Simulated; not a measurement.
# The vacancy V_N in AlN (F-43m) at charge +3, part 2 of 2

One charge state (+3) of a vacancy in AlN (F-43m), run in a cell of 96 host atoms with 1 N taken out.

Plane-wave PAW DFT, r2SCAN; relaxation and single points of a defect supercell at fixed charge in a uniform background.

So far: Set-up; Geometry, r2SCAN.

## Step 3: Levels and charges at this geometry

Level of this step: plane-wave PAW DFT, r2SCAN; single point of a charged defect supercell on the structure relaxed with r2SCAN; PAW set soft_1.

Defect states can disperse in a cell of this size, so the energy is taken again at a 2×2×2 shifted mesh, on the relaxed structure. This run also reports how far each state near the gap is spread, and the spin density at the nuclei.

The sampling is now a 2×2×2 shifted mesh.

qp3_M2.point/input.yaml reads:

```yaml
crystal:
  checkpoint: "../qp3_M2.relax.run"
  host: checkpoint
total_charge: 3
basis:
  ecutwfc: 500
  xc_grid: 2
hamiltonian:
  xc: r2scan
  pseudopotentials: { kind: paw, paw: { folder: soft_1 } }
kpoints:
  mp_grid: { grid: [2, 2, 2], shift: [0.5, 0.5, 0.5] }
magnetization:
  spin_polarized: true
  initial_magnetization: 2
  spin_locking: { lock_magnetization: hard }
scf:
  occupations: { method: fermi_dirac, width: 0.01 }
  max_iter: 80
output:
  forces: true
  eigenvalues: true
  charged_corrections:
    epsilon: 4.64
    static_epsilon: 8.51
    defect_position: [0.416667, 0.5625, 0.5625]
  eigenstates: { localisation: true }
  populations: true
  efg: {}
  band_densities: [{ bands: [v1, v1] }, { bands: [c1, c1] }]
  write_density: true
  write_potential: true
  volumetric_format: npy
  elf: true
checkpoint:
  read: "../qp3_M2.relax.run"
  write: "../qp3_M2.point.run"
  compress: false
  write_wavefunctions: false
  write_every: 100000
```

Started as:

```sh
$ dft run input.yaml --threads 4 --pin off --max-ram 15073MiB --backend cpu --events-out ev --progress --plain --runs-dir out
```

Numbers of over 12 decimals in the logs are rounded to 6 here.

Output:

```text
[...]
crystal.checkpoint: the structure is that of <dir>, a `relax` run, at its step 8: its result, under r2scan at a charge of 3 e; 95 atoms read, 0 with a starting moment; crystal.structure_sha256 for this input is
[...]
Crystal: 95 atoms, lattice volume = 1001.070 Å³
Basis set: ecut = 500 eV, 25403 PW (Γ), exchange–correlation on 144×192×192 points (8 copies of the dense FFT grid, shifted against one another)
Bands: 284, of which v1, the nominal top of the filled ones, is band 188 counted from 1 (187 counted from 0)
Symmetry: 1 space group operations
[...]
k-points: 4 of 8 (time reversal used)
[...]
Stability of the state it starts from, as read at its close in the collinear treatment: not read, because the mixer in use, unlike msr1, does not test its closes by its own steps (another_mixer); its run was given moments
Starting moments: Σ|m| = 2 μB on 95 of 95 sites; this step starts from the density that it was given
[...]
SCF iter  11: F=-44198.713286 eV  HF=-44198.713286 eV  |F-HF|=3.61e-9  |Δ(HF+E_count)|=   1.32e-8  Δρ=5.09e-7 (↑4.77e-7 ↓5.09e-7)  dr2=4.58e-9  dr2_τ=7.14e-11  dr2_m=1.20e-10  M=2.000 μB ∫|m|=2.211 μB  ethr=7.22e-12  ⟨swp⟩=6.0  Hψ=8738  notcnv=0
SCF 1 converged in 11 iterations: F = -44198.713286 eV  dr2 = 4.58e-9
[...]
this state was not tested for a lower state beside it, because the mixer in use, unlike msr1, does not test its closes by its own steps (another_mixer; see scf.mixing.algorithm and scf.lower_state_search)
SCF converged after 11 iterations
Magnetization: 2.0000 μB (189.0000 up, 187.0000 down)
Absolute magnetization: 2.2161 μB (∫|ρ↑−ρ↓|, with the PAW one-centre terms)
[...]
Per-site moments (μB) at R_I (Å): [(0.000577285, 0.778372), (0.043116, 0.778372), (0.000324627, 0.779352), [... 92 left out ...]
Free energy (F): -44198.713286 eV
[...]
Internal energy: -44198.711281 eV  (E = F + TS)
E sigma→0 (E₀):  -44198.712283 eV
Entropy (-TS):   -0.002005 eV (-0.021 meV/atom)
Fermi energy:    6.872773 (↑ 9.011061, ↓ 6.560680) eV
[...]
--- Forces (eV/Å), atoms counted from 1 ---
  atom   1  Al    -0.13543883     0.04647786     0.03762434
  atom   2  N      0.09368472    -0.01495377    -0.00937969
  [... 19 atoms left out ...]
  atom  22  N      0.01111615     0.02508787     0.02597626
  [... 23 atoms left out ...]
  atom  46  N      0.00486898     0.01882671    -0.00856345
  [... 6 atoms left out ...]
  atom  53  Al     0.03917540    -0.02284214    -0.02236273
  atom  54  Al     0.01215309    -0.02531761     0.04825908
  atom  55  N     -0.00687713    -0.00388258    -0.03141553
  [... 4 atoms left out ...]
  atom  60  Al     0.01326147     0.04532296    -0.02534418
  [... 16 atoms left out ...]
  atom  77  N     -0.03914202     0.01997782    -0.01754590
  [... 5 atoms left out ...]
  atom  83  N     -0.03889272    -0.01843858     0.01891998
  atom  84  Al     0.06949893     0.02050146     0.02067094
  atom  85  N     -0.00512894    -0.01339132    -0.01418242
  [... 10 atoms left out ...]
  max |Σ_I F_I| component: 1.85e-2 eV/Å
--- PAW observables at the nuclei: V_zz in 10²¹ V/m², potentials from the cell's mean, atoms counted from 1 ---
  [... 42 lines on atoms farther from the defect left out ...]
  atom  22  N  V_zz =    +0.914996   η = 0.4822   by run symmetry: allowed
            electrostatic potential = -516.137811 V   contact ρ = 1411.230419 e/Å³   contact ρ_s (e/Å³): all electrons +0.077861, valence +0.112330
  [... 46 lines on atoms farther from the defect left out ...]
  atom  46  N  V_zz =    +0.872980   η = 0.4978   by run symmetry: allowed
[...]
atom  53  Al V_zz =    +7.645918   η = 0.0269   by run symmetry: allowed
[...]
atom  54  Al V_zz =    +7.846584   η = 0.0083   by run symmetry: allowed
[...]
atom  55  N  V_zz =    +0.878675   η = 0.5344   by run symmetry: allowed
[...]
atom  60  Al V_zz =    +7.843076   η = 0.0081   by run symmetry: allowed
[...]
atom  77  N  V_zz =    +0.956021   η = 0.6053   by run symmetry: allowed
[...]
atom  83  N  V_zz =    +0.955596   η = 0.6041   by run symmetry: allowed
[...]
atom  84  Al V_zz =    +7.715733   η = 0.0330   by run symmetry: allowed
[...]
atom  85  N  V_zz =    +0.909375   η = 0.5236   by run symmetry: allowed
[...]
--- Charged-cell corrections in eV (Makov–Payne, q = +3.000 e, ε = 4.640 of the electrons, 8.510 with the ions) ---
[...]
E_corr1          = +3.977279  (monopole, q²α_M/2εL)
  F Makov-Payne    = n/a  (the rows are of the electrons' constant alone; dft place-levels tells what screens the charge)
[...]
--- Band table (eV; the first three rows and the last of 8) ---
[...]
[... further k-points left out ...]
--- Löwdin populations: 95 sites ---
  site symbol       q [e]    m [muB]
     0     Al      1.8706    -0.0073
     1      N      6.0116     0.0596
  [... 19 atoms left out ...]
    21      N      6.0231     0.0323
  [... 23 atoms left out ...]
    45      N      6.0228     0.0346
  [... 6 atoms left out ...]
    52     Al      1.9449     0.1605
    53     Al      1.9374     0.1481
    54      N      6.0240     0.0327
  [... 4 atoms left out ...]
    59     Al      1.9375     0.1483
  [... 16 atoms left out ...]
    76      N      6.0236     0.0320
  [... 5 atoms left out ...]
    82      N      6.0236     0.0320
    83     Al      1.9424     0.1575
    84      N      6.0231     0.0321
  [... 10 atoms left out ...]
  spilling = 0.007839 (of n_electrons = 376.000000)
--- Band densities, each state counted as filled ---
  window                                       electrons  max residual (eV)  cut levels
  bands: [v1, v1]                    1.000000 + 1.000000             7.5e-6           0
  bands: [c1, c1]                    1.000000 + 1.000000             2.8e-4           0
```

Wall time 6 min (4 threads of Arm Neoverse V2, shared host); peak memory 7.5 GiB; 22 min of CPU time.

Under r2SCAN at a 2×2×2 shifted mesh the largest force component on this structure is 0.14 eV/Å, so it isn't at rest in these settings.

States next to the filling edge at the first k-point, on the run's own zero (eigenstates.tsv). The participation number counts the atoms that a state is spread over, of 95; bands count from 0.

```csv
spin,band,energy (eV),occupation,participation,largest share on,share
down,180,6.298,1.00,39.6,N32,0.05
down,181,6.314,1.00,44.6,N65,0.05
down,182,6.338,1.00,48.8,N28,0.04
down,183,6.395,1.00,44.1,N63,0.05
down,184,6.413,1.00,49.9,N91,0.04
down,185,6.493,1.00,49.6,N81,0.04
down,186,6.588,0.06,43.9,N2,0.05
down,187,6.653,0.00,37.5,N73,0.05
down,188,8.574,0.00,10.7,Al53,0.15
down,189,10.921,0.00,84.4,Al84,0.02
down,190,11.311,0.00,38.8,Al84,0.09
up,183,6.344,1.00,44.9,N63,0.05
up,184,6.356,1.00,49.4,N91,0.04
up,185,6.441,1.00,49.4,N69,0.04
up,186,6.503,1.00,48.2,N2,0.04
up,187,6.583,1.00,40.2,N73,0.05
up,188,7.073,1.00,13.3,Al53,0.13
up,189,10.872,0.00,65.7,Al84,0.06
up,190,11.043,0.00,20.9,Al84,0.11
up,191,11.207,0.00,15.4,Al53,0.18
up,192,11.260,0.00,11.4,Al54,0.19
up,193,11.730,0.00,68.5,Al84,0.05
```

Valence electrons by atom (Löwdin), nearest atoms first, with the excess over far atoms of the same element, which can also hold differences between inequivalent host sites (the log counts sites from 0):

```csv
atom,distance from the centre (Å),electrons,excess
Al53,2.11,1.945,0.075
Al84,2.11,1.942,0.073
Al54,2.12,1.937,0.068
Al60,2.13,1.937,0.068
N85,3.08,6.023,0.002
N77,3.09,6.024,0.002
N83,3.09,6.024,0.002
N22,3.09,6.023,0.002
```

The largest moments in the atoms' spheres: N2 0.04, N65 0.04, N73 0.04, N67 0.04, N26 0.04, N8 0.04 μB.

Contact couplings A = (2/3) μ0 ge μB gN μN ρs / (2S h), for each element's most abundant magnetic isotope:

```csv
atom,isotope,distance from the centre (Å),contact spin density (e/Å³),A (MHz)
Al53,27Al,2.11,0.163,14.0
Al84,27Al,2.11,0.153,13.3
Al60,27Al,2.13,0.118,10.2
Al54,27Al,2.12,0.117,10.1
Al1,27Al,7.80,-0.0718,-6.2
Al9,27Al,5.68,-0.0533,-4.6
Al72,27Al,5.68,-0.0533,-4.6
Al3,27Al,5.68,-0.0532,-4.6
Al66,27Al,5.68,-0.0531,-4.6
Al33,27Al,6.46,-0.0511,-4.4
```

Spin density in the bc plane at fractional x = 0.417, through the centre, with atoms of N within 0.45 Å of it.

Ten even steps from '0' (-0.002 e/Å³) to '9' (0.078 e/Å³), each cell a mean:
```
00000000000000000000000000000000000
00000000000000000000000000000000000
00000000110000000011000000000000000
01100000023000000012200000121000000
01210000001331000024310000011210000
00110000000231000001310000000110000
00000000000000001110000000000000000
00000000000000013553100000000000000
11000000000000024687521000000000000
13210000111310024799863100121110000
01220000123351014799997410044321000
00121000001011002578888641001100000
00000000000000000134555431000000000
00000000000000000000111110000000000
00000000000000000010000000010000000
01100000012100000024310000153000000
01110000001210000013310000022210000
00110000000110000012210000000221000
00000000000000000000000000000000000
00000000000000000000000000000000000
00000000000000000000000000000000000
11100000011000000122100000011000000
01210000001110000012320000011210000
00110000000010000000121000000110000
```
Columns run along b (12.4 Å), rows up along c (12.4 Å). Atoms in or near the plane, at fractional coordinates: N at (0.06, 0.06), N at (0.06, 0.31), N at (0.06, 0.56), N at (0.06, 0.81), N at (0.31, 0.06), N at (0.31, 0.31), N at (0.31, 0.56), N at (0.31, 0.81), N at (0.56, 0.06), N at (0.56, 0.31), N at (0.56, 0.81), N at (0.81, 0.06), N at (0.81, 0.31), N at (0.81, 0.56) and more.

Electrostatic potential energy in the bc plane at fractional x = 0.417, through the centre, with atoms of N within 0.45 Å of it. With pseudopotentials it is smooth inside the atoms' cores, unlike the true potential.

Ten even steps from '0' (-40 eV) to '9' (11 eV), each cell a mean:
```
67999976667999976668999866678999866
67899998777999997778999987678999987
87899999988999999878999999878999999
52269999941379999831489999722599999
72016888851027877840038888830058888
77546876677447866676458766775468766
67899976667999976678999866678999866
77899998777999998788999987778999987
87899999977999999999999999878999999
52269999941379999999999999722599999
72016888861027888999999988830058888
77546876677447776789999876775468766
67899976667999866678999976668999866
67899998777999987678999998767899987
87899999987999999878999999878999999
52269999941379999831489999722599999
72016888861027888840038888830058888
77547876677547866776458766775468766
67899976667999876668999866678999866
67899998777999997678999987678999987
87899999987999999878999999878999999
52269999941379999831489999722599999
72016888861027888840038888830058888
77546866677447866776458766775468766
```
Columns run along b (12.4 Å; values clipped at the 3rd and 97th percentile), rows up along c (12.4 Å). Atoms in or near the plane, at fractional coordinates: N at (0.06, 0.06), N at (0.06, 0.31), N at (0.06, 0.56), N at (0.06, 0.81), N at (0.31, 0.06), N at (0.31, 0.31), N at (0.31, 0.56), N at (0.31, 0.81), N at (0.56, 0.06), N at (0.56, 0.31), N at (0.56, 0.81), N at (0.81, 0.06), N at (0.81, 0.31), N at (0.81, 0.56) and more.

ELF in the bc plane at fractional x = 0.417, through the centre, with atoms of N within 0.45 Å of it. It is the smooth field of the valence electrons, not physical close to the nuclei.

Ten even steps from '0' (0.05) to '9' (0.90), each cell a mean:
```
03666630014666630025666520035666410
54211112453211112543111113542111114
99741004898741015898630026998520037
86686214886686216876774126876773137
96259722784269613883288515972488326
79889950389889840488789821688789711
13667640014667751147776520035676410
54211102453111233444321013542111014
99741004899741013787510026998520037
86686214886686314799863137876773137
96259732785268744799997447872488326
79879951388889852478988633688789612
03566630014667620135554431025666410
54211112453211112565310135642111114
99751004899740015898740037998620037
86686214886685115875774126876773137
96259722785269623883278515872388326
79889951389889840488789821688789712
13667630014666630025666520035666410
54211112453211112553111013542111014
99741014898740015898630026998520037
86686214886685115876774126876773137
96259722785269623883288515872488426
79879950389889840488789821698789712
```
Columns run along b (12.4 Å), rows up along c (12.4 Å). Atoms in or near the plane, at fractional coordinates: N at (0.06, 0.06), N at (0.06, 0.31), N at (0.06, 0.56), N at (0.06, 0.81), N at (0.31, 0.06), N at (0.31, 0.31), N at (0.31, 0.56), N at (0.31, 0.81), N at (0.56, 0.06), N at (0.56, 0.31), N at (0.56, 0.81), N at (0.81, 0.06), N at (0.81, 0.31), N at (0.81, 0.56) and more.

From the caveats of place-levels on the r2SCAN run of this state at a 2×2×2 shifted mesh, each cut to its opening words:

- charge +3 (2 μB): it parts from the run at its places by a charge that spreads by about 2.8 Å along one vector (1.7 Å or more is wide), by its potential at epsilon 4.64, taken [...]
- charge +3 (2 μB): its moments are held at its close (magnetization.spin_locking), by a field of 0.312 eV a Bohr magneton, and its energy and levels are of the state that this [...]
- charge +3 (2 μB): flagged: stability check not made

## Step 4: Summary of results

* charge: +3
* total moment: 2.00 μB, locked in the input
* energy over the lowest state of this charge, uncorrected: 1.05 eV
* energy gained in the first finished relaxation of this state as set up: 3.75 eV, from the randomly displaced start
* largest displacement from the ideal sites: 0.23 Å
* atoms nearest to the centre: Al 2.11, Al 2.11, Al 2.12, Al 2.13, N 3.08, N 3.09, N 3.09, N 3.09, N 3.09, N 3.09, N 3.09, N 3.09, N 3.09, N 3.09 Å
* states at the filling edge: filled in part

What this shows: At charge +3 the cell relaxes by 3.75 eV from its start (a figure that depends in part on that start) in its first finished relaxation; after the last one (r2SCAN) atoms stand up to 0.23 Å from the ideal sites. place-levels (r2SCAN) holds charge +3 at 0 μB (lowest) and 2 μB (0.76 eV over the lowest), and puts (+3/+2) at -0.06 eV above the valence top, with a gap of 3.93 eV. Another run of this charge, with another spin or start, lies 1.05 eV lower under r2SCAN at a 2×2×2 shifted mesh, so this is not the ground state. The energy fell by 3.754 eV from the randomly displaced start; against the sites as typed, Al54 ends farthest off, by 0.23 Å, once the mean shift is taken out. Under r2SCAN at a 2×2×2 shifted mesh, some levels at the filling edge are filled in part, under a smearing of 0.01 eV. Under r2SCAN the spin or a carrier reads as spread out; as far as it is, those hyperfine couplings shrink as the cell grows and aren't those of a centre alone. What this leaves open: r2SCAN makes the gap too small and tends to spread out bound carriers; force components of up to 0.14 eV/Å remain in a run at the final settings.

[Logs are printed without paths, hosts, clocks, repeated set-up lines and the standing remarks that a program may print on its own settings, such as how far it seeks lower states.]

[Hosts, paths, dates, database ids (printed as entryN), source tags and the programs' standing remarks are cut or masked in the printed files.]

[A defect's name tells the site on which it was built; relaxed atoms can leave that site.]

[For some hosts the program warned that the k-mesh of the response run may be too coarse for force constants and the static dielectric constant; such warnings are not shown here.]
